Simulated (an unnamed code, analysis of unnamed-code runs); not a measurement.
# Charge state 0 of V_O (F centre) in MgO (Fm-3m)

Wanted: the geometry of V_O (F centre) at charge 0 in MgO (Fm-3m), and the states that it brings. We take a cell of 54 host atoms with 1 O taken out.

Calculated with the unnamed code; plane-wave PAW DFT, PBEsol; relaxation and single points of a defect supercell.

## (1) The starting structure

The cell holds 53 atoms: 27 Mg and 26 O. Cell: a = 8.940 Å, b = 8.940 Å, c = 8.940 Å, α = 60.0°, β = 60.0°, γ = 60.0°. It derives from MgO (space group Fm-3m). Nearest the centre at fractional (0.500, 0.500, 0.500): Mg46 at 2.11 Å, Mg50 at 2.11 Å, Mg34 at 2.11 Å, Mg28 at 2.11 Å, Mg44 at 2.11 Å, Mg32 at 2.11 Å, O29 at 2.98 Å, O12 at 2.98 Å.

Coordinates:

```xyz
53
Lattice="0.0000 6.3216 6.3216 6.3216 0.0000 6.3216 6.3216 6.3216 0.0000" Properties=species:S:1:pos:R:3 pbc="T T T"
Mg    0.0000    0.0000    0.0000
O     2.1072    2.1072    2.1072
Mg    2.1072    2.1072    0.0000
O     4.2144    4.2144    2.1072
Mg    4.2144    4.2144    0.0000
O     6.3216    6.3216    2.1072
Mg    2.1072    0.0000    2.1072
O     4.2144    2.1072    4.2144
Mg    4.2144    2.1072    2.1072
O     6.3216    4.2144    4.2144
Mg    6.3216    4.2144    2.1072
O     8.4288    6.3216    4.2144
Mg    4.2144    0.0000    4.2144
O     6.3216    2.1072    6.3216
Mg    6.3216    2.1072    4.2144
O     8.4288    4.2144    6.3216
Mg    8.4288    4.2144    4.2144
O    10.5360    6.3216    6.3216
Mg    0.0000    2.1072    2.1072
O     2.1072    4.2144    4.2144
Mg    2.1072    4.2144    2.1072
O     4.2144    6.3216    4.2144
Mg    4.2144    6.3216    2.1072
O     6.3216    8.4288    4.2144
Mg    2.1072    2.1072    4.2144
O     4.2144    4.2144    6.3216
Mg    4.2144    4.2144    4.2144
Mg    6.3216    6.3216    4.2144
O     8.4288    8.4288    6.3216
Mg    4.2144    2.1072    6.3216
O     6.3216    4.2144    8.4288
Mg    6.3216    4.2144    6.3216
O     8.4288    6.3216    8.4288
Mg    8.4288    6.3216    6.3216
O    10.5360    8.4288    8.4288
Mg    0.0000    4.2144    4.2144
O     2.1072    6.3216    6.3216
Mg    2.1072    6.3216    4.2144
O     4.2144    8.4288    6.3216
Mg    4.2144    8.4288    4.2144
O     6.3216   10.5360    6.3216
Mg    2.1072    4.2144    6.3216
O     4.2144    6.3216    8.4288
Mg    4.2144    6.3216    6.3216
O     6.3216    8.4288    8.4288
Mg    6.3216    8.4288    6.3216
O     8.4288   10.5360    8.4288
Mg    4.2144    4.2144    8.4288
O     6.3216    6.3216   10.5360
Mg    6.3216    6.3216    8.4288
O     8.4288    8.4288   10.5360
Mg    8.4288    8.4288    8.4288
O    10.5360   10.5360   10.5360
```

The host's dielectric constants go in as inputs: 3.25 for the electrons alone, 10.37 with the ions, from a response run on this crystal (DFPT, PBEsol) at that run's own cell.

The cell's shortest repeat is 8.9 Å.

## (2) Relaxing the atoms, PBEsol

Random displacements of about 0.05 Å break the site symmetry at the start, so that the relaxation can reach a distorted minimum if there is one. Forces are taken at the zone centre alone.

Contents of q0.relax_smeared/input.yaml:

```yaml
crystal:
  lattice:
    - [0.0, 2.1072019, 2.1072019]
    - [2.1072019, 0.0, 2.1072019]
    - [2.1072019, 2.1072019, 0.0]
  atoms:
    - { symbol: Mg, position: [0.0, 0.0, 0.0] }
    - { symbol: O, position: [0.5, 0.5, 0.5] }
  supercell: [3, 3, 3]
  defects: [{ vacancy: 27 }]
basis:
  ecutwfc: 420
  xc_grid: 2
hamiltonian:
  xc: pbesol
kpoints:
  mp_grid: { grid: [1, 1, 1] }
scf:
  occupations: { method: fermi_dirac, width: 0.01 }
  max_iter: 80
output:
  forces: true
  charged_corrections: { epsilon: 3.25, static_epsilon: 10.37 }
relax:
  f_tol: 0.01
  max_steps: 80
  random_displacement: { amplitude: 0.05, seed: 8 }
checkpoint:
  write: "../q0.relax_smeared.run"
  compress: false
  write_wavefunctions: true
  write_every: 100000
```

The run is started by

```sh
> dft run input.yaml --threads 4 --pin off --max-ram 7536MiB --backend cpu --events-out ev --progress --plain --runs-dir out
```

Numbers of over 12 decimals in the logs are rounded to 6 here.

Log:

```text
[... repeated set-up lines and file paths are left out, and long positions are rounded to six places ...]
Engine: dft, x86_64-unknown-linux-gnu
Pseudopotentials: kind: paw
Pseudopotential: Mg, paw, valence charge 10, recommended cutoff 420 eV (normal), Mg.paw
Pseudopotential: O, paw, valence charge 6, recommended cutoff 420 eV (normal), O.paw
Functional definition: PBEsol
  exchange = pbesol_x
  correlation = pbesol_c
Crystal: 53 atoms, lattice volume = 505.257 Å³
Basis set: ecut = 420 eV, 9841 PW (Γ), exchange–correlation on 120×120×120 points (8 copies of the dense FFT grid, shifted against one another)
Bands: 266, of which v1, the nominal top of the filled ones, is band 213 counted from 1 (212 counted from 0)
Symmetry: 1 space group operations
k-points: 1
Non-local potential: Mg, projectors of the file, l = 0: 3, l = 1: 2, l = 2: 1
Non-local potential: O, projectors of the file, l = 0: 2, l = 1: 2, l = 2: 1
PAW form: soft (Blöchl's): semilocal exchange-correlation on the pseudo side does not see the compensation charge
PAW frozen core: Mg, regenerated for the run's functional, and the local potential with it (the file was generated under x = pbe(κ = 0.804, μ = 0.219515), c = pbe(β = 0.066725))
PAW frozen core: O, regenerated for the run's functional, and the local potential with it (the file was generated under x = pbe(κ = 0.804, μ = 0.219515), c = pbe(β = 0.066725))
PAW one-centre angular grid: Mg, 110 points (default); XC on 64 Gauss nodes
PAW one-centre angular grid: O, 110 points (default); XC on 64 Gauss nodes
Initial density: superposition of atomic densities (neutral atoms: chi_scale 0, normalization atom), corrected by the library's trained network
Initial wavefunctions: pseudopotential atomic-orbital guess
Functional: x = pbesol(κ = 0.804, μ = 0.123457), c = pbesol(β = 0.046)
SCF iter   1: F=—  HF=-66281.196064 eV  |F-HF|=—  |Δ(HF+E_count)|=         —  Δρ=1.10e-2  dr2=4.49e-1  ethr=1.77e-3  ⟨swp⟩=6.0  Hψ=1142  notcnv=0
preconditioner: auto → Resta (q_TF=auto, 2.652 Å⁻¹)  ε∞=3.4  [insulator: Δε(μ)=3.265 eV  Ē_g=15.374 eV  σ=0.010 eV  W_gap=1.00  n_scr=168 (ndim 8)  ℏωp=23.9 eV  f_vac=0.000  D(μ)=0.00/eV (n_scr^D=0)  ε∞_Penn≈3.4]
SCF iter   2: F=—  HF=-66281.066975 eV  |F-HF|=—  |Δ(HF+E_count)|=   1.29e-1  Δρ=3.38e-3  dr2=5.18e-2  ethr=1.05e-4  ⟨swp⟩=2.0  Hψ=351  notcnv=0  defer=49
SCF iter   3: F=—  HF=-66281.054137 eV  |F-HF|=—  |Δ(HF+E_count)|=   1.28e-2  Δρ=7.23e-4  dr2=1.73e-3  ethr=1.22e-5  ⟨swp⟩=2.0  Hψ=325  notcnv=0  defer=49
SCF iter   4: F=—  HF=-66281.053202 eV  |F-HF|=—  |Δ(HF+E_count)|=   9.35e-4  Δρ=2.02e-4  dr2=1.77e-4  ethr=4.07e-7  ⟨swp⟩=2.0  Hψ=279  notcnv=0  defer=49
SCF iter   5: F=—  HF=-66281.053147 eV  |F-HF|=—  |Δ(HF+E_count)|=   5.54e-5  Δρ=5.03e-5  dr2=1.34e-5  ethr=4.15e-8  ⟨swp⟩=2.0  Hψ=403  notcnv=0  defer=49
SCF iter   6: F=-66281.053144 eV  HF=-66281.053145 eV  |F-HF|=1.22e-6  |Δ(HF+E_count)|=   1.71e-6  Δρ=1.92e-5  dr2=1.62e-6  ethr=5.87e-10  ⟨swp⟩=4.0  Hψ=882  notcnv=0
SCF 1 converged in 6 iterations: F = -66281.053144 eV  dr2 = 1.62e-6
  greatest PAW one-centre occupation: 1.000 electrons in one spin orbital (limit 2), on the Mg atom at site 41 (counted from 0), in its partial waves of l = 0
relax step   1: F+E_penalty+E_count = -66281.05314361 eV  Δ(F+E_penalty+E_count) = +0.000e0 eV  max|allowed force component| = 7.553e-1 eV/Å  Δτ_max = 0.0000 Å  (6 SCF iters, dr2 threshold 2.50e-6 eV, accepted)
[... the SCF cycles and remarks between the steps are left out from here to the last step ...]
relax step   2: F+E_penalty+E_count = -66281.57481372 eV  Δ(F+E_penalty+E_count) = -5.217e-1 eV  max|allowed force component| = 5.342e-1 eV/Å  Δτ_max = 0.0572 Å  (6 SCF iters, dr2 threshold 3.57e-5 eV, accepted)
relax step   3: F+E_penalty+E_count = -66281.83640691 eV  Δ(F+E_penalty+E_count) = -2.616e-1 eV  max|allowed force component| = 3.060e-2 eV/Å  Δτ_max = 0.0485 Å  (5 SCF iters, dr2 threshold 1.78e-5 eV, accepted)
SCF iter   1: F=—  HF=-66281.838223 eV  |F-HF|=—  |Δ(HF+E_count)|=         —  Δρ=3.67e-4  dr2=4.12e-4  ethr=1.41e-6  ⟨swp⟩=6.0  Hψ=615  notcnv=0  defer=49
SCF iter   2: F=—  HF=-66281.838140 eV  |F-HF|=—  |Δ(HF+E_count)|=   8.27e-5  Δρ=1.97e-4  dr2=1.23e-4  ethr=9.67e-8  ⟨swp⟩=1.0  Hψ=306  notcnv=0  defer=49
SCF iter   3: F=—  HF=-66281.838124 eV  |F-HF|=—  |Δ(HF+E_count)|=   1.58e-5  Δρ=7.11e-5  dr2=1.91e-5  ethr=2.88e-8  ⟨swp⟩=2.0  Hψ=403  notcnv=0  defer=49
SCF iter   4: F=—  HF=-66281.837122 eV  |F-HF|=—  |Δ(HF+E_count)|=   1.00e-3  Δρ=1.30e-5  dr2=5.10e-7  ethr=4.49e-9  ⟨swp⟩=2.0  Hψ=322  notcnv=0  defer=49
SCF iter   5: F=-66281.837122 eV  HF=-66281.837122 eV  |F-HF|=6.02e-8  |Δ(HF+E_count)|=   1.42e-7  Δρ=4.86e-6  dr2=8.34e-8  ethr=2.35e-11  ⟨swp⟩=4.0  Hψ=882  notcnv=0
SCF 4 converged in 5 iterations: F = -66281.837122 eV  dr2 = 8.34e-8
relax step   4: F+E_penalty+E_count = -66281.83712161 eV  Δ(F+E_penalty+E_count) = -7.147e-4 eV  max|allowed force component| = 7.289e-4 eV/Å  Δτ_max = 0.0040 Å  (5 SCF iters, accepted)
NSCF: frozen V_eff on 1 k-points
the band table was solved once a step of the walk had ended and its energy, with any forces and stress, was formed, with the checks that follow a solve (996 applications of the Hamiltonian). They found nothing against the state; [...]
SCF converged after 5 iterations
Free energy (F): -66281.837122 eV
Harris-Foulkes:  -66281.837122 eV  (|F-HF|=6.02e-8)
Internal energy: -66281.837122 eV  (E = F + TS)
E sigma→0 (E₀):  -66281.837122 eV
Fermi energy:    11.486133 eV
--- Per-component energies (eV) ---
  E_band       = -7956.834755
  E_kinetic    = 6713.292170
  E_local      = -43614.065670  (includes V_loc(G=0)·N_el)
  E_nonlocal   = 3834.521141
  E_hartree    = 15125.300278
  E_xc         = -2731.019795
  E_vxc        = -3519.217244  (∫ρ·V_xc dr)
  E_paw        = -11543.255391  (= ΣΔE_a)
  E_vpaw       = -1622.041634  (= ΣTr[D̂ρ^β])
  E_aug_tail   = 0.065586  (compensation charges beyond the density's cutoff)
  E_ewald      = -34069.182207
  E_core_change = 2.506767  (= ΣΔE_core)
  E_smearing   = -0.000000  (= −TS)
  E_closure    = 0.000000  (closes the sum)
  Σ components = -66281.837122   (vs F -66281.837122, Δ=0.00e0)
--- Forces (eV/Å), atoms counted from 1 ---
  atom   1  Mg    -0.00033313     0.00029035    -0.00025989
  atom   2  O     -0.00018324    -0.00022344    -0.00006374
  [... 9 atoms left out ...]
  atom  12  O     -0.00028150     0.00000874     0.00032201
  [... 3 atoms left out ...]
  atom  16  O      0.00002764    -0.00012946     0.00035525
  [... 11 atoms left out ...]
  atom  28  Mg    -0.00000890    -0.00009151    -0.00039451
  atom  29  O      0.00026549     0.00012061    -0.00003390
  [... 1 atom left out ...]
  atom  31  O      0.00009770     0.00017761    -0.00028772
  atom  32  Mg     0.00040473    -0.00044388    -0.00002734
  [... 1 atom left out ...]
  atom  34  Mg     0.00014042     0.00012929    -0.00073075
  [... 9 atoms left out ...]
  atom  44  Mg    -0.00016264     0.00040708    -0.00001659
  [... 1 atom left out ...]
  atom  46  Mg    -0.00010901    -0.00037609    -0.00015595
  [... 3 atoms left out ...]
  atom  50  Mg    -0.00008556     0.00020223    -0.00001908
  [... 3 atoms left out ...]
  max |Σ_I F_I| component: 9.75e-5 eV/Å
--- Band table (eV) ---
  k-point 0: bands = ["-64.0624", "-64.0598", "-64.0598", "-64.0597", [... 258 left out ...] "20.1182", "20.1182", "20.1182", "20.1950"]
--- Relaxed structure (4 steps of the walk, 4 accepted, 0 SCFs on fresh bases) ---
  F+E_penalty+E_count = -66281.83712161 eV   max|allowed force component| = 7.289e-4 eV/Å
  atoms:
    - { symbol: Mg, position: [0.000441, -0.000761, 0.000148] }
    - { symbol: O, position: [0.167021, 0.165810, 0.166733] }
    [... 9 atoms left out ...]
    - { symbol: O, position: [0.166590, 0.499231, 0.834005] }
    [... 3 atoms left out ...]
    - { symbol: O, position: [0.166595, 0.833078, 0.500152] }
    [... 11 atoms left out ...]
    - { symbol: Mg, position: [0.331851, 0.330639, 0.668747] }
    - { symbol: O, position: [0.500446, 0.499234, 0.833996] }
    [... 1 atom left out ...]
    - { symbol: O, position: [0.500445, 0.833087, 0.166297] }
    - { symbol: Mg, position: [0.331855, 0.667821, 0.331553] }
    [... 1 atom left out ...]
    - { symbol: Mg, position: [0.331857, 0.667836, 0.668738] }
    [... 9 atoms left out ...]
    - { symbol: Mg, position: [0.669037, 0.330641, 0.331553] }
    [... 1 atom left out ...]
    - { symbol: Mg, position: [0.669046, 0.330635, 0.668750] }
    [... 3 atoms left out ...]
    - { symbol: Mg, position: [0.669041, 0.667833, 0.331552] }
    [... 3 atoms left out ...]
```

Run time: 11 s. Hardware: 4 threads of Intel Xeon Platinum 8488C (Sapphire Rapids), shared host; peak memory 0.79 GiB.

Relaxation path:

```
step  energy less that of the first step (eV)  largest force component (eV/Å)
   1                                   0.0000                          0.7553
   2                                  -0.5217                          0.5342
   3                                  -0.7833                          0.0306
   4                                  -0.7840                          0.0007
```

The atoms that moved most (Å, from the sites as typed, ahead of the random displacement, the mean shift of all atoms taken out):

```csv
atom,dx,dy,dz,length
Mg46,0.000,0.024,0.000,0.024
Mg50,0.000,0.000,0.024,0.024
Mg34,0.024,0.000,0.000,0.024
Mg44,-0.024,0.000,0.000,0.024
Mg28,0.000,0.000,-0.024,0.024
Mg32,0.000,-0.024,0.000,0.024
```

The largest force component ends at 0.0007 eV/Å, within the tolerance of 0.01 eV/Å. The energy fell by 0.78 eV, counted from the randomly displaced start.

Neighbours of the ideal centre at the end:

| atom | distance (Å) |
| --- | --- |
| Mg34 | 2.128 |
| Mg32 | 2.128 |
| Mg50 | 2.130 |
| Mg28 | 2.134 |
| Mg46 | 2.135 |
| Mg44 | 2.135 |
| O16 | 2.979 |
| O33 | 2.981 |
| O31 | 2.981 |
| O12 | 2.983 |
| O10 | 2.984 |
| O29 | 2.985 |
| O26 | 2.985 |
| O45 | 2.986 |
| O43 | 2.986 |
| O24 | 2.989 |

(Continued in part 2 of 2.)

[Logs are printed without paths, hosts, clocks, repeated set-up lines and the standing remarks that a program may print on its own settings, such as how far it seeks lower states.]

[Hosts, paths, dates, database ids (printed as entryN), source tags and the programs' standing remarks are cut or masked in the printed files.]

[A defect's name tells the site on which it was built; relaxed atoms can leave that site.]

[For some hosts the program warned that the k-mesh of the response run may be too coarse for force constants and the static dielectric constant; such warnings are not shown here.]
